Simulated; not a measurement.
**Charge state +2 of Ga_i (6-fold void) in GaP (F-43m)**

How does the lattice of GaP (F-43m) respond to Ga_i (6-fold void) at charge +2, and which states lie at the filling edge? The model is a cell of 54 host atoms with 1 Ga put in.

Method: plane-wave PAW DFT, r2SCAN and HSE06; relaxation and single points of a defect supercell at fixed charge in a uniform background.

Report form: the programs' logs are mostly left out.

### Step 1. The starting structure

The cell holds 55 atoms: 28 Ga and 27 P. Its edges and angles: a = 11.565 Å, b = 11.565 Å, c = 11.565 Å, α = 60.0°, β = 60.0°, γ = 60.0°. It derives from GaP (space group F-43m). Nearest the centre at fractional (0.292, 0.792, 0.792): Ga55 at 0.00 Å, Ga35 at 2.26 Å, Ga31 at 2.26 Å, Ga23 at 2.26 Å, P16 at 2.26 Å, P12 at 2.26 Å, P18 at 2.26 Å, P54 at 3.54 Å. The cell carries charge +2.

Coordinates:

```xyz
55
Lattice="0.0000 8.1774 8.1774 8.1774 0.0000 8.1774 8.1774 8.1774 0.0000" Properties=species:S:1:pos:R:3 pbc="T T T"
Ga    0.0000    0.0000    0.0000
P     4.0887    4.0887    4.0887
Ga    2.7258    2.7258    0.0000
P     6.8145    6.8145    4.0887
Ga    5.4517    5.4517    0.0000
P     9.5404    9.5404    4.0887
Ga    2.7258    0.0000    2.7258
P     6.8145    4.0887    6.8145
Ga    5.4516    2.7258    2.7258
P     9.5403    6.8145    6.8145
Ga    8.1774    5.4517    2.7258
P    12.2662    9.5404    6.8145
Ga    5.4517    0.0000    5.4517
P     9.5404    4.0887    9.5404
Ga    8.1774    2.7258    5.4517
P    12.2662    6.8145    9.5404
Ga   10.9033    5.4517    5.4517
P    14.9920    9.5404    9.5404
Ga    0.0000    2.7258    2.7258
P     4.0887    6.8145    6.8145
Ga    2.7258    5.4516    2.7258
P     6.8145    9.5403    6.8145
Ga    5.4517    8.1774    2.7258
P     9.5404   12.2662    6.8145
Ga    2.7258    2.7258    5.4516
P     6.8145    6.8145    9.5403
Ga    5.4516    5.4516    5.4516
P     9.5403    9.5403    9.5403
Ga    8.1774    8.1774    5.4516
P    12.2662   12.2662    9.5403
Ga    5.4517    2.7258    8.1774
P     9.5404    6.8145   12.2662
Ga    8.1774    5.4516    8.1774
P    12.2662    9.5403   12.2662
Ga   10.9033    8.1774    8.1774
P    14.9920   12.2662   12.2662
Ga    0.0000    5.4517    5.4517
P     4.0887    9.5404    9.5404
Ga    2.7258    8.1774    5.4517
P     6.8145   12.2662    9.5404
Ga    5.4517   10.9033    5.4517
P     9.5404   14.9920    9.5404
Ga    2.7258    5.4517    8.1774
P     6.8145    9.5404   12.2662
Ga    5.4516    8.1774    8.1774
P     9.5403   12.2662   12.2662
Ga    8.1774   10.9033    8.1774
P    12.2662   14.9920   12.2662
Ga    5.4517    5.4517   10.9033
P     9.5404    9.5404   14.9920
Ga    8.1774    8.1774   10.9033
P    12.2662   12.2662   14.9920
Ga   10.9033   10.9033   10.9033
P    14.9920   14.9920   14.9920
Ga   12.9477    8.8589    8.8589
```

The host's dielectric constants go in as inputs: 10.68 for the electrons alone, 12.72 with the ions, computed on the host (DFPT, PBEsol).

The cell's shortest repeat is 11.6 Å.

Spin is on, and the cell's moment is fixed at 1 μB.

### Step 2. Relaxing the atoms, r2SCAN

Each atom starts 0.05 Å or so off its site in a random direction: a symmetric start keeps its symmetry, and would miss off-centre moves and Jahn–Teller distortions. Forces are taken on a 2×2×2 shifted mesh. The cell holds 2 electrons fewer than the neutral one, with a uniform background that keeps it neutral on the whole. The electron count is odd, so at least one spin is unpaired; this run locks the moment at 1 μB.

qp2_M1.relax/input.yaml reads:

```yaml
crystal:
  lattice:
    - [0.0, 2.7258125, 2.7258125]
    - [2.7258125, 0.0, 2.7258125]
    - [2.7258125, 2.7258125, 0.0]
  atoms:
    - { symbol: Ga, position: [0.0, 0.0, 0.0] }
    - { symbol: P, position: [0.75, 0.75, 0.75] }
  supercell: [3, 3, 3]
  defects:
    - { interstitial: { symbol: Ga, position: [0.291667, 0.791667, 0.791667] } }
total_charge: 2
basis:
  ecutwfc: 500
  xc_grid: 2
hamiltonian:
  xc: r2scan
  pseudopotentials: { kind: paw, paw: { folder: soft_1 } }
kpoints:
  mp_grid: { grid: [2, 2, 2], shift: [0.5, 0.5, 0.5] }
magnetization:
  spin_polarized: true
  initial_magnetization: 1
  spin_locking: { lock_magnetization: hard }
scf:
  occupations: { method: fixed }
  max_iter: 60
output:
  forces: true
  charged_corrections:
    epsilon: 10.68
    static_epsilon: 12.72
    defect_position: [0.291667, 0.791667, 0.791667]
relax:
  f_tol: 0.02
  max_steps: 60
  random_displacement: { amplitude: 0.05, seed: 8848 }
checkpoint:
  write: "../qp2_M1.relax.run"
  compress: false
  write_wavefunctions: true
  write_every: 100000
```

Launch:

```sh
dft run input.yaml --threads 32 --pin off --max-ram 84787MiB --backend cuda --events-out ev --progress --plain --runs-dir out --max-vram 78GiB
```

Run time: 35 s. Hardware: 1 × NVIDIA GB200 with 32 threads of Arm Neoverse V2, shared host; peak memory 5.1 GiB.

Step by step:

| step | energy less that of the first step (eV) | largest force component (eV/Å) |
| --- | --- | --- |
| 1 | 0.0000 | 3.9988 |
| 2 | -2.4510 | 1.4573 |
| 3 | -2.9438 | 0.3711 |
| 4 | -3.0931 | 0.3137 |
| 5 | -3.2161 | 0.2145 |
| 6 | -3.3003 | 0.1188 |
| 7 | -3.3452 | 0.0565 |
| 8 | -3.3558 | 0.0096 |
| 9 | -3.3558 | 0.0096 |
| 10 | -3.3547 | 0.0874 |
| 11 | -3.3563 | 0.0160 |
| 12 | -3.3563 | 0.0310 |
| 13 | -3.3567 | 0.0072 |

Relaxation steps 10, 12 were tried and not accepted.

The atoms that moved most (Å, from the sites as typed, ahead of the random displacement, the mean shift of all atoms taken out):

| atom | dx | dy | dz | length |
| --- | --- | --- | --- | --- |
| Ga55 | -0.655 | 0.656 | 0.660 | 1.138 |
| Ga23 | 0.125 | -0.127 | 0.107 | 0.208 |
| Ga35 | -0.107 | -0.123 | -0.125 | 0.205 |
| Ga31 | 0.123 | 0.106 | -0.125 | 0.205 |
| Ga53 | -0.091 | 0.091 | 0.089 | 0.157 |
| P4 | 0.080 | -0.079 | 0.052 | 0.124 |
| P10 | -0.051 | -0.079 | -0.079 | 0.123 |
| P8 | 0.078 | 0.050 | -0.078 | 0.122 |

The largest force component ends at 0.0072 eV/Å, within the tolerance of 0.02 eV/Å. The energy fell by 3.36 eV, counted from the randomly displaced start.

Neighbours of Ga55 at the end:

| atom | distance (Å) |
| --- | --- |
| Ga23 | 2.550 |
| Ga31 | 2.551 |
| Ga35 | 2.554 |
| Ga53 | 2.560 |
| P18 | 2.727 |
| P16 | 2.729 |
| P12 | 2.733 |
| P34 | 2.754 |
| P30 | 2.758 |
| P28 | 2.760 |

### Step 3. Single point

This run also reports how far each state near the gap is spread, and the spin density at the nuclei.

qp2_M1.semi/input.yaml reads:

```yaml
crystal:
  checkpoint: "../qp2_M1.relax.run"
  host: checkpoint
total_charge: 2
basis:
  ecutwfc: 500
  xc_grid: 2
hamiltonian:
  xc: r2scan
  pseudopotentials: { kind: paw, paw: { folder: soft_1 } }
kpoints:
  mp_grid: { grid: [2, 2, 2], shift: [0.5, 0.5, 0.5] }
magnetization:
  spin_polarized: true
  initial_magnetization: 1
  spin_locking: { lock_magnetization: hard }
scf:
  occupations: { method: fixed }
  max_iter: 60
output:
  forces: true
  charged_corrections:
    epsilon: 10.68
    static_epsilon: 12.72
    defect_position: [0.291667, 0.791667, 0.791667]
  eigenvalues: true
  eigenstates: { localisation: true }
  efg: {}
checkpoint:
  read: "../qp2_M1.relax.run"
  write: "../qp2_M1.semi.run"
  compress: false
  write_wavefunctions: false
  write_every: 100000
```

The job ended after 7.3 s (1 × NVIDIA GB200 with 32 threads; peak memory 3.2 GiB; 1.9 min of CPU time).

From eigenstates.tsv, first k-point; energies on the run's zero. The participation number counts the atoms that a state is spread over, of 55; bands count from 0.

| spin | band | energy (eV) | occupation | participation | largest share on | share |
| --- | --- | --- | --- | --- | --- | --- |
| down | 242 | 6.169 | 1.00 | 39.4 | P22 | 0.04 |
| down | 243 | 6.171 | 1.00 | 43.9 | P38 | 0.05 |
| down | 244 | 6.386 | 1.00 | 45.2 | P2 | 0.03 |
| down | 245 | 6.386 | 1.00 | 45.2 | P44 | 0.03 |
| down | 246 | 6.956 | 1.00 | 42.1 | P38 | 0.04 |
| down | 247 | 6.957 | 1.00 | 42.0 | P38 | 0.04 |
| down | 248 | 7.141 | 0.00 | 12.9 | Ga55 | 0.24 |
| down | 249 | 8.984 | 0.00 | 34.9 | Ga55 | 0.07 |
| down | 250 | 9.190 | 0.00 | 50.8 | Ga23 | 0.03 |
| down | 251 | 9.192 | 0.00 | 50.5 | Ga23 | 0.03 |
| down | 252 | 9.265 | 0.00 | 43.1 | Ga35 | 0.05 |
| up | 243 | 6.156 | 1.00 | 39.1 | P22 | 0.04 |
| up | 244 | 6.370 | 1.00 | 44.9 | P2 | 0.04 |
| up | 245 | 6.370 | 1.00 | 44.8 | P44 | 0.03 |
| up | 246 | 6.865 | 1.00 | 14.3 | Ga55 | 0.22 |
| up | 247 | 6.940 | 1.00 | 41.6 | P38 | 0.04 |
| up | 248 | 6.941 | 1.00 | 41.6 | P38 | 0.04 |
| up | 249 | 8.918 | 0.00 | 30.9 | Ga55 | 0.09 |
| up | 250 | 9.169 | 0.00 | 50.3 | Ga23 | 0.03 |
| up | 251 | 9.171 | 0.00 | 50.1 | Ga23 | 0.04 |
| up | 252 | 9.221 | 0.00 | 39.4 | Ga35 | 0.05 |
| up | 253 | 9.354 | 0.00 | 33.3 | Ga55 | 0.07 |

The largest moments in the atoms' spheres: Ga55 0.21, P16 0.03, P18 0.03, P12 0.03, P34 0.03, P30 0.03 μB.

Isotropic hyperfine couplings from the contact spin densities (Fermi contact term with core polarisation, no dipolar part), the largest:

| atom | isotope | distance from the centre (Å) | contact spin density (e/Å³) | A (MHz) |
| --- | --- | --- | --- | --- |
| Ga55 | 69Ga | 1.14 | 32.7 | 5207.9 |
| Ga23 | 69Ga | 2.44 | 1.23 | 195.3 |
| Ga31 | 69Ga | 2.43 | 1.22 | 194.0 |
| Ga53 | 69Ga | 3.70 | 1.16 | 185.2 |
| Ga35 | 69Ga | 2.44 | 1.01 | 161.2 |
| P46 | 31P | 5.98 | 0.289 | 77.6 |
| P8 | 31P | 4.57 | 0.277 | 74.2 |
| P4 | 31P | 4.58 | 0.275 | 73.7 |
| P10 | 31P | 4.58 | 0.257 | 69.0 |
| P12 | 31P | 2.28 | 0.243 | 65.3 |

### Step 4. Levels and charges at this geometry, HSE06

Exact exchange opens the gap and lessens the self-interaction that spreads bound carriers; this run is a single point, since a relaxation would cost many times more. This run also reports how far each state near the gap is spread, and the spin density at the nuclei.

qp2_M1.hybm/input.yaml, as its differences from qp2_M1.semi/input.yaml of step 3:

```diff
@@ -5,6 +5,6 @@
 basis:
-  ecutwfc: 500
+  ecutwfc: 420
   xc_grid: 2
 hamiltonian:
-  xc: r2scan
+  xc: hse06
   pseudopotentials: { kind: paw, paw: { folder: soft_1 } }
@@ -29,4 +29,3 @@
 checkpoint:
-  read: "../qp2_M1.relax.run"
-  write: "../qp2_M1.semi.run"
+  write: "../qp2_M1.hybm.run"
   compress: false
```

Run time: 50 s. Hardware: 1 × NVIDIA GB200 with 32 threads; peak memory 5.2 GiB; 6 min of CPU time.

Under HSE06 at a 2×2×2 shifted mesh the largest force component on this structure is 0.08 eV/Å.

Under HSE06 at the first k-point of a 2×2×2 shifted mesh, the highest filled state is spin down, spread over 42 of 55 atoms, and the lowest empty one, 0.56 eV above it, is spin down, spread over 12 of 55 atoms.

The largest moments in the atoms' spheres: Ga55 0.23, P16 0.03, P12 0.03, P18 0.03, P34 0.03, P28 0.03 μB.

Contact couplings A = (2/3) μ0 ge μB gN μN ρs / (2S h), for each element's most abundant magnetic isotope:

| atom | isotope | distance from the centre (Å) | contact spin density (e/Å³) | A (MHz) |
| --- | --- | --- | --- | --- |
| Ga55 | 69Ga | 1.14 | 34.7 | 5529.5 |
| Ga23 | 69Ga | 2.44 | 1.18 | 188.2 |
| Ga31 | 69Ga | 2.43 | 1.17 | 187.0 |
| Ga53 | 69Ga | 3.70 | 1.12 | 178.9 |
| Ga35 | 69Ga | 2.44 | 0.998 | 159.0 |

From the caveats of place-levels on the HSE06 run of this state at a 2×2×2 shifted mesh, each cut to its opening words:

- charge +2 (1 μB): how wide its charge is, is not read beside other atoms or cores, and a band state would take no correction
- charge +2 (1 μB): the far atoms show a dipole or second moment of the defect's charge, for which the correction takes or leaves out 0.085 eV: further moments aren't read, and [...]
- charge +2 (1 μB): it set out from the moments of a save, which an earlier run chose
- charge +2 (1 μB): flagged: stability check not made

### Step 5. Results

```yaml
charge: +2
total_moment: 1.00 μB, locked in the input
energy_gained_in_the_first_finished_relaxation_of_this_state_as_set_up: 3.36 eV, from the start as set up
largest_displacement_from_the_places_given_at_the_start_r2scan: 1.14 Å
neighbours_of_ga55_r2scan: Ga 2.55, Ga 2.55, Ga 2.55, Ga 2.56, P 2.73, P 2.73, P 2.73, P 2.75, P 2.76, P 2.76 Å
states_at_the_filling_edge_r2scan_2x2x2_shifted_mesh: highest filled above lowest empty
largest_moment_in_an_atom_s_sphere_r2scan_2x2x2_shifted_mesh: 0.21 μB on Ga55, 1.1 Å from the centre
highest_filled_state_at_the_first_k_point_hse06_2x2x2_shifted_mesh: spin down, spread over 42 of 55 atoms
lowest_empty_state_at_the_first_k_point_hse06_2x2x2_shifted_mesh: 0.56 eV above it, spin down, spread over 12 of 55 atoms
largest_moment_in_an_atom_s_sphere_hse06_2x2x2_shifted_mesh: 0.23 μB on Ga55, 1.1 Å from the centre
largest_contact_hyperfine_coupling_hse06_2x2x2_shifted_mesh: 5529 MHz (69Ga, Ga55)
```

At charge +2 the cell relaxes by 3.36 eV from its start (a figure that depends in part on that start) in its first finished relaxation; after the last one (r2SCAN) atoms stand up to 1.14 Å from the places given at the start; at the first k-point (HSE06, 2×2×2 shifted mesh) the highest filled state is spread over 42 of 55 atoms and the lowest empty one lies 0.56 eV above it. place-levels (HSE06) holds charge +2 at 1 μB, and puts (+3/+2) at 0.67 eV (no change of the lowest state) and (+2/+1) at 0.16 eV (no change of the lowest state) above the valence top, with a gap of 2.29 eV. The energy fell by 3.357 eV from the randomly displaced start; against the sites as typed, Ga55 ends farthest off, by 1.14 Å, once the mean shift is taken out. Ga55 ends 1.14 Å from where it was put, so the defect's name tells the start alone. Under r2SCAN at a 2×2×2 shifted mesh, the highest filled level lies above the lowest empty one, over k-points or spin channels, which fixed occupations don't describe. Under r2SCAN at a 2×2×2 shifted mesh, the place-levels run that reads this state adds a band-filling term of -0.08 eV, which it does where it finds carriers beyond a band edge of the host. Keep in mind (r2SCAN results): r2SCAN makes the gap too small and tends to spread out bound carriers.

[Logs are printed without paths, hosts, clocks, repeated set-up lines and the standing remarks that a program may print on its own settings, such as how far it seeks lower states.]

[Hosts, paths, dates, database ids (printed as entryN), source tags and the programs' standing remarks are cut or masked in the printed files.]

[A defect's name tells the site on which it was built; relaxed atoms can leave that site.]

[For some hosts the program warned that the k-mesh of the response run may be too coarse for force constants and the static dielectric constant; such warnings are not shown here.]
